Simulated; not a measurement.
# V_Sr in Sr2CeO4 (Pbam), charge +1

Aim: the structure, spin and electronic states of V_Sr in Sr2CeO4 (Pbam) with charge +1. The model is a cell of 84 host atoms with 1 Sr taken out.

Main program and level: unnamed code; plane-wave PAW DFT, PBEsol+U (5 eV); relaxation and single points of a defect supercell at fixed charge in a uniform background.

In doubt: warnings of the run leave room for a lower electronic state, so energies may not be the lowest and differences between runs may mislead; a part-filled 4f shell, where there is one, can sit in one of many states, so energies may not be the lowest and differences between runs may mislead; derivatives with an open 4f shell can jump between states, which bears on forces and vibrations.

### Step 1. Set-up

The cell holds 83 atoms: 23 Sr, 12 Ce and 48 O. Its edges and angles: a = 11.962 Å, b = 11.962 Å, c = 10.769 Å, α = 90.0°, β = 90.0°, γ = 61.0°. It derives from Sr2CeO4 (space group Pbam). Nearest the centre at fractional (0.192, 0.629, 0.500): O46 at 2.47 Å, O80 at 2.53 Å, O52 at 2.53 Å, O78 at 2.55 Å, O50 at 2.55 Å, O44 at 2.61 Å, O42 at 3.05 Å, Sr35 at 3.37 Å. The cell carries charge +1.

Coordinates:

```xyz
83
Lattice="6.0726 10.3059 0.0000 -6.0726 10.3059 0.0000 0.0000 0.0000 10.7687" Properties=species:S:1:pos:R:3 pbc="T T T"
Sr   -3.4172   12.1492    1.7948
Sr    2.6554   12.1492    1.7948
Sr   -2.6554    8.4627    1.7948
Sr    3.4172    8.4627    1.7948
Sr   -0.3809    3.3097    1.7948
Sr   -0.3809   13.6157    1.7948
Sr    0.3809    6.9962    1.7948
Sr    0.3809   17.3022    1.7948
Ce   -3.0363    5.1530    0.0000
Ce    3.0363    5.1530    0.0000
Ce    0.0000    0.0000    0.0000
Ce    0.0000   10.3059    0.0000
O     1.6495    4.7188    1.7948
O     1.6495   15.0247    1.7948
O    -1.6495    5.5872    1.7948
O    -1.6495   15.8931    1.7948
O    -1.3867   10.7402    1.7948
O     4.6858   10.7402    1.7948
O    -4.6858    9.8717    1.7948
O     1.3867    9.8717    1.7948
O    -2.1606   13.4490    0.0000
O     3.9119   13.4490    0.0000
O    -3.9119    7.1628    0.0000
O     2.1606    7.1628    0.0000
O    -0.8756    8.2961    0.0000
O    -0.8756   18.6020    0.0000
O     0.8756    2.0099    0.0000
O     0.8756   12.3158    0.0000
Sr   -3.4172   12.1492    5.3843
Sr    2.6554   12.1492    5.3843
Sr    3.4172    8.4627    5.3843
Sr   -0.3809    3.3097    5.3843
Sr   -0.3809   13.6157    5.3843
Sr    0.3809    6.9962    5.3843
Sr    0.3809   17.3022    5.3843
Ce   -3.0363    5.1530    3.5896
Ce    3.0363    5.1530    3.5896
Ce    0.0000    0.0000    3.5896
Ce    0.0000   10.3059    3.5896
O     1.6495    4.7188    5.3843
O     1.6495   15.0247    5.3843
O    -1.6495    5.5872    5.3843
O    -1.6495   15.8931    5.3843
O    -1.3867   10.7402    5.3843
O     4.6858   10.7402    5.3843
O    -4.6858    9.8717    5.3843
O     1.3867    9.8717    5.3843
O    -2.1606   13.4490    3.5896
O     3.9119   13.4490    3.5896
O    -3.9119    7.1628    3.5896
O     2.1606    7.1628    3.5896
O    -0.8756    8.2961    3.5896
O    -0.8756   18.6020    3.5896
O     0.8756    2.0099    3.5896
O     0.8756   12.3158    3.5896
Sr   -3.4172   12.1492    8.9739
Sr    2.6554   12.1492    8.9739
Sr   -2.6554    8.4627    8.9739
Sr    3.4172    8.4627    8.9739
Sr   -0.3809    3.3097    8.9739
Sr   -0.3809   13.6157    8.9739
Sr    0.3809    6.9962    8.9739
Sr    0.3809   17.3022    8.9739
Ce   -3.0363    5.1530    7.1791
Ce    3.0363    5.1530    7.1791
Ce    0.0000    0.0000    7.1791
Ce    0.0000   10.3059    7.1791
O     1.6495    4.7188    8.9739
O     1.6495   15.0247    8.9739
O    -1.6495    5.5872    8.9739
O    -1.6495   15.8931    8.9739
O    -1.3867   10.7402    8.9739
O     4.6858   10.7402    8.9739
O    -4.6858    9.8717    8.9739
O     1.3867    9.8717    8.9739
O    -2.1606   13.4490    7.1791
O     3.9119   13.4490    7.1791
O    -3.9119    7.1628    7.1791
O     2.1606    7.1628    7.1791
O    -0.8756    8.2961    7.1791
O    -0.8756   18.6020    7.1791
O     0.8756    2.0099    7.1791
O     0.8756   12.3158    7.1791
```

Screening for the image-charge correction: ε∞ = (4.10, 4.32, 4.46), ε0 = (13.22, 16.58, 16.61), computed on the host (DFPT, PBEsol+U).

The cell's shortest repeat is 10.8 Å.

The run is spin-polarised, with the moment locked to 1 μB.

### Step 2. Relaxation, PBEsol+U (5 eV)

Random displacements of about 0.05 Å break the site symmetry at the start, so that the relaxation can reach a distorted minimum if there is one. Forces are taken at the zone centre alone. The cell holds 1 electron fewer than the neutral one, with a uniform background that keeps it neutral on the whole. The electron count is odd, so at least one spin is unpaired; this run locks the moment at 1 μB.

A first try with fixed occupations did not converge (385 cycles in all, 16 min). This run has a Fermi–Dirac width of 0.01 eV.

Contents of qp1_M1.relax_smeared/input.yaml:

```yaml
crystal:
  lattice:
    - [6.07255357, 10.30594626, 0.0]
    - [-6.07255357, 10.30594626, 0.0]
    - [0.0, 0.0, 3.58955518]
  atoms:
    - { symbol: Sr, position: [0.308063, 0.87079, 0.5] }
    - { symbol: Sr, position: [0.808063, 0.37079, 0.5] }
    - { symbol: Sr, position: [0.191937, 0.62921, 0.5] }
    - { symbol: Sr, position: [0.691937, 0.12921, 0.5] }
    - { symbol: Sr, position: [0.12921, 0.191937, 0.5] }
    - { symbol: Sr, position: [0.62921, 0.691937, 0.5] }
    - { symbol: Sr, position: [0.37079, 0.308063, 0.5] }
    - { symbol: Sr, position: [0.87079, 0.808063, 0.5] }
    - { symbol: Ce, position: [0.0, 0.5, 0.0] }
    - { symbol: Ce, position: [0.5, 0.0, 0.0] }
    - { symbol: Ce, position: [0.0, 0.0, 0.0] }
    - { symbol: Ce, position: [0.5, 0.5, 0.0] }
    - { symbol: O, position: [0.364753, 0.093115, 0.5] }
    - { symbol: O, position: [0.864753, 0.593115, 0.5] }
    - { symbol: O, position: [0.135247, 0.406885, 0.5] }
    - { symbol: O, position: [0.635247, 0.906885, 0.5] }
    - { symbol: O, position: [0.406885, 0.635247, 0.5] }
    - { symbol: O, position: [0.906885, 0.135247, 0.5] }
    - { symbol: O, position: [0.093115, 0.864753, 0.5] }
    - { symbol: O, position: [0.593115, 0.364753, 0.5] }
    - { symbol: O, position: [0.474589, 0.830391, 0.0] }
    - { symbol: O, position: [0.974589, 0.330391, 0.0] }
    - { symbol: O, position: [0.025411, 0.669609, 0.0] }
    - { symbol: O, position: [0.525411, 0.169609, 0.0] }
    - { symbol: O, position: [0.330391, 0.474589, 0.0] }
    - { symbol: O, position: [0.830391, 0.974589, 0.0] }
    - { symbol: O, position: [0.169609, 0.025411, 0.0] }
    - { symbol: O, position: [0.669609, 0.525411, 0.0] }
  supercell: [1, 1, 3]
  defects: [{ vacancy: 30 }]
total_charge: 1
basis:
  ecutwfc: 420
  xc_grid: 2
hamiltonian:
  xc: pbesol
  hubbard:
    sites: [{ species: Ce, l: f, u_eff: 5.0 }]
    projectors: ortho-atomic
  pseudopotentials: { kind: paw, paw: { folder: soft_1 }, xc_functional: pbe }
kpoints:
  mp_grid: { grid: [1, 1, 1] }
magnetization:
  spin_polarized: true
  initial_magnetization: 1
  spin_locking: { lock_magnetization: hard }
scf:
  occupations: { method: fermi_dirac, width: 0.01 }
  max_iter: 80
output:
  forces: true
  charged_corrections:
    epsilon: [4.1, 4.32, 4.46]
    static_epsilon: [13.22, 16.58, 16.61]
    defect_position: [0.191937, 0.62921, 0.5]
relax:
  f_tol: 0.02
  max_steps: 60
  random_displacement: { amplitude: 0.05, seed: 9181 }
checkpoint:
  write: "../qp1_M1.relax_smeared.run"
  compress: false
  write_wavefunctions: true
  write_every: 100000
```

Run with:

```bash
$ dft run input.yaml --threads 4 --pin off --max-ram 17899MiB --backend cpu --events-out ev --progress --plain --runs-dir out
```

Numbers of over 12 decimals in the logs are rounded to 6 here.

Output:

```text
[... repeated set-up lines and file paths are left out, and long positions are rounded to six places ...]
band count auto-derived: 434, from the close of a first SCF at 414 (N_el = 661.0; filled up to band 331; 414 by the electrons, moments and atoms)
Engine: dft, aarch64-unknown-linux-gnu
Pseudopotentials: kind: paw
Pseudopotential: Sr, paw, valence charge 10, recommended cutoff 420 eV (normal), soft_1/Sr.paw
Pseudopotential: Ce, paw, valence charge 12, recommended cutoff 420 eV (normal), soft_1/Ce.paw
Pseudopotential: O, paw, valence charge 6, recommended cutoff 420 eV (normal), soft_1/O.paw
Functional definition: PBEsol
  exchange = pbesol_x
  correlation = pbesol_c
Crystal: 83 atoms, lattice volume = 1347.880 Å³
Basis set: ecut = 420 eV, 26313 PW (Γ), exchange–correlation on 160×160×144 points (8 copies of the dense FFT grid, shifted against one another)
Bands: 414, of which v1, the nominal top of the filled ones, is band 331 counted from 1 (330 counted from 0)
Symmetry: 1 space group operations
k-points: 1
Non-local potential: Sr, projectors of the file, l = 0: 3, l = 1: 2, l = 2: 2
Non-local potential: Ce, projectors of the file, l = 0: 3, l = 1: 2, l = 2: 2, l = 3: 3
Non-local potential: O, projectors of the file, l = 0: 2, l = 1: 2, l = 2: 1
PAW form: soft (Blöchl's): semilocal exchange-correlation on the pseudo side does not see the compensation charge
PAW frozen core: Sr, regenerated for the run's functional, and the local potential with it (the file was generated under x = pbe(κ = 0.804, μ = 0.219515), c = pbe(β = 0.066725))
PAW frozen core: Ce, regenerated for the run's functional, and the local potential with it (the file was generated under x = pbe(κ = 0.804, μ = 0.219515), c = pbe(β = 0.066725))
PAW frozen core: O, regenerated for the run's functional, and the local potential with it (the file was generated under x = pbe(κ = 0.804, μ = 0.219515), c = pbe(β = 0.066725))
PAW one-centre angular grid: Sr, 110 points (default); XC on 64 Gauss nodes
PAW one-centre angular grid: Ce, 590 points (default); XC on 64 Gauss nodes
PAW one-centre angular grid: O, 110 points (default); XC on 64 Gauss nodes
Initial density: superposition of atomic densities (chi_scale 0.1, normalization cell, long waves kept (reshape's long-wave potential 0.36 eV rms))
Starting moments: Σ|m| = 1 μB on 83 of 83 sites
Initial wavefunctions: pseudopotential atomic-orbital guess
Functional: x = pbesol(κ = 0.804, μ = 0.123457), c = pbesol(β = 0.046)
SCF iter   1: F=—  HF=-185197.643683 eV  |F-HF|=—  |Δ(HF+E_count)|=         —  Δρ=4.21e-2 (↑3.86e-2 ↓4.21e-2)  dr2=9.83e1  dr2_m=2.61e-1  M=1.000 μB ∫|m|=1.072 μB  β_m=0.30  ethr=3.10e-3  ⟨swp⟩=10.0  Hψ=4955  notcnv=0  defer=18
preconditioner: auto → Resta (q_TF=auto, 2.423 Å⁻¹)  ε∞=4.7  [insulator: Δε(μ)=0.123 eV  Ē_g=12.835 eV  σ=0.010 eV  W_gap=1.00  n_scr=330 (ndim 8)  ℏωp=24.6 eV  f_vac=0.003  D(μ)=0.43/eV (n_scr^D=0)  ε∞_Penn≈4.7]
spin=Collinear: Resta preconditioning applied to the charge; magnetization (m = ρ↑ − ρ↓) channel mixes plain (no charge-response kernel on spin).
SCF iter   2: F=—  HF=-185183.578897 eV  |F-HF|=—  |Δ(HF+E_count)|=    1.41e1  Δρ=2.74e-2 (↑2.45e-2 ↓2.74e-2)  dr2=4.37e1  dr2_m=1.95e-1  M=1.000 μB ∫|m|=1.092 μB  β_m=0.37  ethr=3.10e-3  ⟨swp⟩=3.5  Hψ=1666  notcnv=0  defer=143
SCF iter   3: F=—  HF=-185180.268590 eV  |F-HF|=—  |Δ(HF+E_count)|=    3.31e0  Δρ=2.49e-2 (↑1.98e-2 ↓2.49e-2)  dr2=4.25e1  dr2_m=2.88e-1  M=1.000 μB ∫|m|=1.122 μB  β_m=0.38  ethr=3.10e-3  ⟨swp⟩=7.5  Hψ=1684  notcnv=0  defer=128
SCF iter   4: F=—  HF=-185179.563421 eV  |F-HF|=—  |Δ(HF+E_count)|=   7.05e-1  Δρ=2.81e-2 (↑2.01e-2 ↓2.81e-2)  dr2=5.31e1  dr2_m=4.88e-1  M=1.000 μB ∫|m|=1.182 μB  β_m=0.33  ethr=3.10e-3  ⟨swp⟩=5.5  Hψ=1990  notcnv=0  defer=141
SCF iter   5: F=—  HF=-185177.419170 eV  |F-HF|=—  |Δ(HF+E_count)|=    2.14e0  Δρ=1.60e-2 (↑1.39e-2 ↓1.60e-2)  dr2=1.74e1  dr2_m=1.63e-1  M=1.000 μB ∫|m|=1.205 μB  β_m=0.40  ethr=3.10e-3  ⟨swp⟩=9.0  Hψ=1849  notcnv=0  defer=98
SCF iter   6: F=—  HF=-185177.583965 eV  |F-HF|=—  |Δ(HF+E_count)|=   1.65e-1  Δρ=2.14e-2 (↑1.59e-2 ↓2.14e-2)  dr2=2.91e1  dr2_m=2.89e-1  M=1.000 μB ∫|m|=1.182 μB  β_m=0.32  ethr=2.63e-3  ⟨swp⟩=5.0  Hψ=1618  notcnv=0  defer=145
SCF iter   7: F=—  HF=-185176.942474 eV  |F-HF|=—  |Δ(HF+E_count)|=   6.41e-1  Δρ=1.51e-2 (↑1.36e-2 ↓1.51e-2)  dr2=1.56e1  dr2_m=1.09e-1  M=1.000 μB ∫|m|=1.318 μB  β_m=0.26  ethr=2.63e-3  ⟨swp⟩=14.0  Hψ=3102  notcnv=0  defer=112
SCF iter   8: F=—  HF=-185176.365759 eV  |F-HF|=—  |Δ(HF+E_count)|=   5.77e-1  Δρ=1.11e-2 (↑7.45e-3 ↓1.11e-2)  dr2=7.37e0  dr2_m=1.02e-1  M=1.000 μB ∫|m|=1.255 μB  β_m=0.33  ethr=2.35e-3  ⟨swp⟩=13.5  Hψ=2512  notcnv=0  defer=105
SCF iter   9: F=—  HF=-185175.985644 eV  |F-HF|=—  |Δ(HF+E_count)|=   3.80e-1  Δρ=8.79e-3 (↑6.10e-3 ↓8.79e-3)  dr2=2.74e0  dr2_m=1.32e-1  M=1.000 μB ∫|m|=1.386 μB  β_m=0.39  ethr=1.11e-3  ⟨swp⟩=9.0  Hψ=1689  notcnv=0  defer=118
SCF iter  10: F=—  HF=-185175.959393 eV  |F-HF|=—  |Δ(HF+E_count)|=   2.63e-2  Δρ=7.12e-3 (↑6.19e-3 ↓7.12e-3)  dr2=3.51e0  dr2_m=7.07e-2  M=1.000 μB ∫|m|=1.607 μB  β_m=0.39  ethr=4.15e-4  ⟨swp⟩=7.0  Hψ=1612  notcnv=0  defer=124
SCF iter  11: F=—  HF=-185175.964301 eV  |F-HF|=—  |Δ(HF+E_count)|=   4.91e-3  Δρ=5.18e-3 (↑5.18e-3 ↓4.81e-3)  dr2=1.98e0  dr2_m=4.28e-2  M=1.000 μB ∫|m|=1.673 μB  β_m=0.34  ethr=4.15e-4  ⟨swp⟩=11.0  Hψ=964  notcnv=0  defer=123
SCF iter  12: F=—  HF=-185175.950736 eV  |F-HF|=—  |Δ(HF+E_count)|=   1.36e-2  Δρ=5.72e-3 (↑3.43e-3 ↓5.72e-3)  dr2=7.91e-1  dr2_m=1.25e-1  M=1.000 μB ∫|m|=2.109 μB  β_m=0.30  ethr=2.99e-4  ⟨swp⟩=11.0  Hψ=1166  notcnv=0  defer=114
SCF iter  13: F=—  HF=-185175.968563 eV  |F-HF|=—  |Δ(HF+E_count)|=   1.78e-2  Δρ=4.84e-3 (↑3.47e-3 ↓4.84e-3)  dr2=5.52e-1  dr2_m=1.25e-1  M=1.000 μB ∫|m|=2.220 μB  β_m=0.31  ethr=1.20e-4  ⟨swp⟩=8.0  Hψ=1131  notcnv=0  defer=125
SCF iter  14: F=—  HF=-185175.981397 eV  |F-HF|=—  |Δ(HF+E_count)|=   1.28e-2  Δρ=4.08e-3 (↑2.62e-3 ↓4.08e-3)  dr2=3.54e-1  dr2_m=8.85e-2  M=1.000 μB ∫|m|=2.376 μB  β_m=0.29  ethr=8.35e-5  ⟨swp⟩=9.0  Hψ=1012  notcnv=0  defer=125
SCF iter  15: F=—  HF=-185176.024156 eV  |F-HF|=—  |Δ(HF+E_count)|=   4.28e-2  Δρ=6.17e-3 (↑6.17e-3 ↓4.07e-3)  dr2=1.41e0  dr2_m=1.49e-1  M=1.000 μB ∫|m|=2.573 μB  β_m=0.08  ethr=5.35e-5  ⟨swp⟩=6.0  Hψ=1200  notcnv=0  defer=130  recentre
SCF iter  16: F=—  HF=-185175.977905 eV  |F-HF|=—  |Δ(HF+E_count)|=   4.63e-2  Δρ=2.43e-3 (↑1.74e-3 ↓2.43e-3)  dr2=8.61e-2  dr2_m=3.60e-2  M=1.000 μB ∫|m|=2.365 μB  β_m=0.20  ethr=5.35e-5  ⟨swp⟩=8.5  Hψ=1183  notcnv=0  defer=121
[...]
SCF iter  18: F=—  HF=-185177.965514 eV  |F-HF|=—  |Δ(HF+E_count)|=   2.45e-8  Δρ=4.36e-6 (↑4.36e-6 ↓4.15e-6)  dr2=7.25e-7  dr2_m=1.22e-7  M=1.000 μB ∫|m|=2.788 μB  β_m=0.16  ethr=1.51e-10  ⟨swp⟩=2.0  Hψ=1004  notcnv=0  defer=103
SCF iter  19: F=—  HF=-185177.965514 eV  |F-HF|=—  |Δ(HF+E_count)|=   5.26e-8  Δρ=2.83e-6 (↑1.69e-6 ↓2.83e-6)  dr2=2.08e-7  dr2_m=2.08e-8  M=1.000 μB ∫|m|=2.788 μB  β_m=0.16  ethr=1.10e-10  ⟨swp⟩=2.0  Hψ=1324  notcnv=0  defer=103
iter 20 did not close the SCF: its close was put off for a magnetic moment that had not settled (scf_convergence_deferred on its scf_iter line)
SCF iter  20: F=-185177.965514 eV  HF=-185177.965514 eV  |F-HF|=8.44e-10  |Δ(HF+E_count)|=  6.98e-10  Δρ=1.62e-6 (↑1.53e-6 ↓1.62e-6)  dr2=6.46e-8  dr2_m=8.89e-9  M=1.000 μB ∫|m|=2.788 μB  β_m=0.34  ethr=1.51e-11  ⟨swp⟩=2.5  Hψ=2476  notcnv=0
iter 21 did not close the SCF: its close was put off for a magnetic moment that had not settled (scf_convergence_deferred on its scf_iter line)
SCF iter  21: F=-185177.965514 eV  HF=-185177.965514 eV  |F-HF|=4.30e-8  |Δ(HF+E_count)|=   1.69e-8  Δρ=1.98e-6 (↑1.98e-6 ↓9.92e-7)  dr2=8.07e-8  dr2_m=1.31e-8  M=1.000 μB ∫|m|=2.788 μB  β_m=0.43  ethr=9.78e-12  ⟨swp⟩=1.5  Hψ=2220  notcnv=0
SCF iter  22: F=—  HF=-185177.965514 eV  |F-HF|=—  |Δ(HF+E_count)|=   1.99e-8  Δρ=2.12e-6 (↑2.12e-6 ↓1.60e-6)  dr2=1.81e-7  dr2_m=1.44e-8  M=1.000 μB ∫|m|=2.788 μB  β_m=0.32  ethr=9.78e-12  ⟨swp⟩=2.5  Hψ=1407  notcnv=0  defer=103
SCF iter  23: F=—  HF=-185177.965514 eV  |F-HF|=—  |Δ(HF+E_count)|=   1.11e-9  Δρ=3.03e-6 (↑3.03e-6 ↓5.51e-7)  dr2=2.72e-7  dr2_m=2.54e-8  M=1.000 μB ∫|m|=2.788 μB  β_m=0.21  ethr=9.78e-12  ⟨swp⟩=2.0  Hψ=1162  notcnv=0  defer=103
iter 24 did not close the SCF: its close was put off for a magnetic moment that had not settled (scf_convergence_deferred on its scf_iter line)
SCF iter  24: F=-185177.965514 eV  HF=-185177.965514 eV  |F-HF|=4.46e-8  |Δ(HF+E_count)|=   3.93e-9  Δρ=1.40e-6 (↑6.23e-7 ↓1.40e-6)  dr2=5.55e-8  dr2_m=6.00e-9  M=1.000 μB ∫|m|=2.788 μB  β_m=0.16  ethr=9.78e-12  ⟨swp⟩=2.0  Hψ=2060  notcnv=0
SCF iter  25: F=-185177.965514 eV  HF=-185177.965514 eV  |F-HF|=1.02e-9  |Δ(HF+E_count)|=  4.07e-10  Δρ=2.86e-7 (↑2.83e-7 ↓2.86e-7)  dr2=3.54e-9  dr2_m=3.41e-10  M=1.000 μB ∫|m|=2.788 μB  ethr=8.39e-12  ⟨swp⟩=1.0  Hψ=1642  notcnv=0
SCF 8 converged in 25 iterations: F = -185177.965514 eV  dr2 = 3.54e-9
relax step   7: F+E_penalty+E_count = -185177.96551367 eV  Δ(F+E_penalty+E_count) = -5.871e-5 eV  max|allowed force component| = 5.807e-3 eV/Å  Δτ_max = 0.0014 Å  (25 SCF iters, accepted)
NSCF: frozen V_eff on 1 k-points
the band table was solved once a step of the walk had ended and its energy, with any forces and stress, was formed, with the checks that follow a solve (2342 applications of the Hamiltonian). They found nothing against the state; [...]
SCF converged after 25 iterations
Stability checked in part: among states of this total moment the steps that led to this state did not find it unstable. No probe was made; neither looks for a lower state of another moment (fixed_total_moment; see scf.lower_state_search)
Magnetization: 1.0000 μB (331.0000 up, 330.0000 down)
Absolute magnetization: 2.8022 μB (∫|ρ↑−ρ↓|, with the PAW one-centre terms)
Spin contamination: 0.8831 ħ² per cell (⟨S²⟩ above its minimum at these occupations)
Per-site moments (μB) at R_I (Å): [(-0.000300256, 1.016739), (-6.381760709998965e-5, 1.019571), (0.000966331, 1.019809), [... 80 left out ...]
Free energy (F): -185177.965514 eV
Harris-Foulkes:  -185177.965514 eV  (|F-HF|=1.02e-9)
Internal energy: -185177.941762 eV  (E = F + TS)
E sigma→0 (E₀):  -185177.953638 eV
Entropy (-TS):   -0.023752 eV (-0.286 meV/atom)
Fermi energy:    7.946885 (↑ 7.946671, ↓ 7.947052) eV
--- Per-component energies (eV) ---
  E_band       = -1900.418604
  E_kinetic    = 16400.773423
  E_local      = -36071.350489  (includes V_loc(G=0)·N_el)
  E_nonlocal   = 8998.180816
  E_hartree    = 11415.971723
  E_xc         = -9230.831296
  E_vxc        = -10107.126600  (∫ρ·V_xc dr)
  E_hubbard    = 21.793854  (on-site DFT+U / exact-exchange correction)
  E_vhub       = 19.559210  (the Hubbard potential's part of the band-sum identity)
  E_paw        = -133977.991257  (= ΣΔE_a)
  E_vpaw       = -3972.434113  (= ΣTr[D̂ρ^β])
  E_aug_tail   = 0.036106  (compensation charges beyond the density's cutoff)
  E_ewald      = -42742.018659
  E_core_change = 7.494018  (= ΣΔE_core)
  E_smearing   = -0.023752  (= −TS)
  E_closure    = 0.000000  (closes the sum)
  E_deformation_potential = 18.792845  (in the stress; not in F)
  Σ components = -185177.965514   (vs F -185177.965514, Δ=0.00e0)
--- Forces (eV/Å), atoms counted from 1 ---
  atom   1  Sr    -0.00008095    -0.00061882     0.00049791
  atom   2  Sr     0.00164622    -0.00013019     0.00079150
  atom   3  Sr    -0.00067676     0.00106574     0.00107961
  [... 30 atoms left out ...]
  atom  34  Sr    -0.00214474     0.00222122     0.00025003
  atom  35  Sr     0.00197084     0.00184340    -0.00005563
  [... 6 atoms left out ...]
  atom  42  O      0.00116018    -0.00087025     0.00032870
  [... 1 atom left out ...]
  atom  44  O      0.00200440    -0.00092762    -0.00194779
  [... 1 atom left out ...]
  atom  46  O      0.00095807     0.00069424    -0.00068720
  [... 3 atoms left out ...]
  atom  50  O     -0.00038182    -0.00111850     0.00008373
  [... 1 atom left out ...]
  atom  52  O      0.00172237    -0.00069284     0.00044124
  [... 25 atoms left out ...]
  atom  78  O     -0.00126610    -0.00191582    -0.00111454
  [... 1 atom left out ...]
  atom  80  O      0.00159670     0.00122076     0.00014129
  [... 3 atoms left out ...]
  max |Σ_I F_I| component: 5.17e-6 eV/Å
--- Charged-cell corrections in eV (Makov–Payne, q = +1.000 e, ε = [13.220, 16.580, 16.610]) ---
  F (periodic)     = -185177.965514  (uncorrected; the corrections below are reported, never added to it)
  E_corr1          = +0.120684  (monopole, q²α_M/2ε̄L, of the cell on which ε is isotropic)
  F Makov-Payne    = -185177.844830  (F + E_corr1; no measured alignment; for a localised charge, not one spread in a band: unchecked)
  no potential alignment in this run, which stands beside a crystal: run the host's input off dft write-host-input, and read the two finished runs by dft place-levels (neither reads a slab, a wire or a sheet, whose cell leaves a vacuum)
--- Band table (eV) ---
  k-point 0 ↑: bands = ["-25.1728", "-25.1388", "-25.1134", "-25.0938", [... 426 left out ...] "13.4609", "13.6415", "13.6926", "13.7024"]
  k-point 0 ↓: bands = ["-25.1523", "-25.1329", "-25.1139", "-25.0795", [... 426 left out ...] "13.4639", "13.6434", "13.6979", "13.7017"]
Occupation matrices written to <dir>
--- The result so far, ahead of a search for a lower minimum behind the relaxation; the run's own can be another ---
--- Relaxed structure (7 steps of the walk, 7 accepted, 0 SCFs on fresh bases) ---
  F+E_penalty+E_count = -185177.96551367 eV   max|allowed force component| = 5.807e-3 eV/Å
  atoms:
    - { symbol: Sr, position: [0.306882, 0.872146, 0.165844] }
    - { symbol: Sr, position: [0.807973, 0.371899, 0.164215] }
    - { symbol: Sr, position: [0.191507, 0.631482, 0.175679] }
    [... 30 atoms left out ...]
    - { symbol: Sr, position: [0.360479, 0.326204, 0.499332] }
    - { symbol: Sr, position: [0.899123, 0.797251, 0.499671] }
    [... 6 atoms left out ...]
    - { symbol: O, position: [0.131241, 0.397571, 0.499308] }
    [... 1 atom left out ...]
    - { symbol: O, position: [0.443206, 0.632606, 0.499671] }
    [... 1 atom left out ...]
    - { symbol: O, position: [0.079072, 0.877335, 0.499021] }
    [... 3 atoms left out ...]
    - { symbol: O, position: [0.014984, 0.668106, 0.318276] }
    [... 1 atom left out ...]
    - { symbol: O, position: [0.342858, 0.463813, 0.321784] }
    [... 25 atoms left out ...]
    - { symbol: O, position: [0.015050, 0.668296, 0.680700] }
    [... 1 atom left out ...]
    - { symbol: O, position: [0.342649, 0.464028, 0.676859] }
    [... 86 atoms left out ...]
```

Wall time 17 min (4 threads of Arm Neoverse V1, shared host); peak memory 3.3 GiB.

[end of part 1 of 2]

[Logs are printed without paths, hosts, clocks, repeated set-up lines and the standing remarks that a program may print on its own settings, such as how far it seeks lower states.]

[Hosts, paths, dates, database ids (printed as entryN), source tags and the programs' standing remarks are cut or masked in the printed files.]

[A defect's name tells the site on which it was built; relaxed atoms can leave that site.]

[For some hosts the program warned that the k-mesh of the response run may be too coarse for force constants and the static dielectric constant; such warnings are not shown here.]
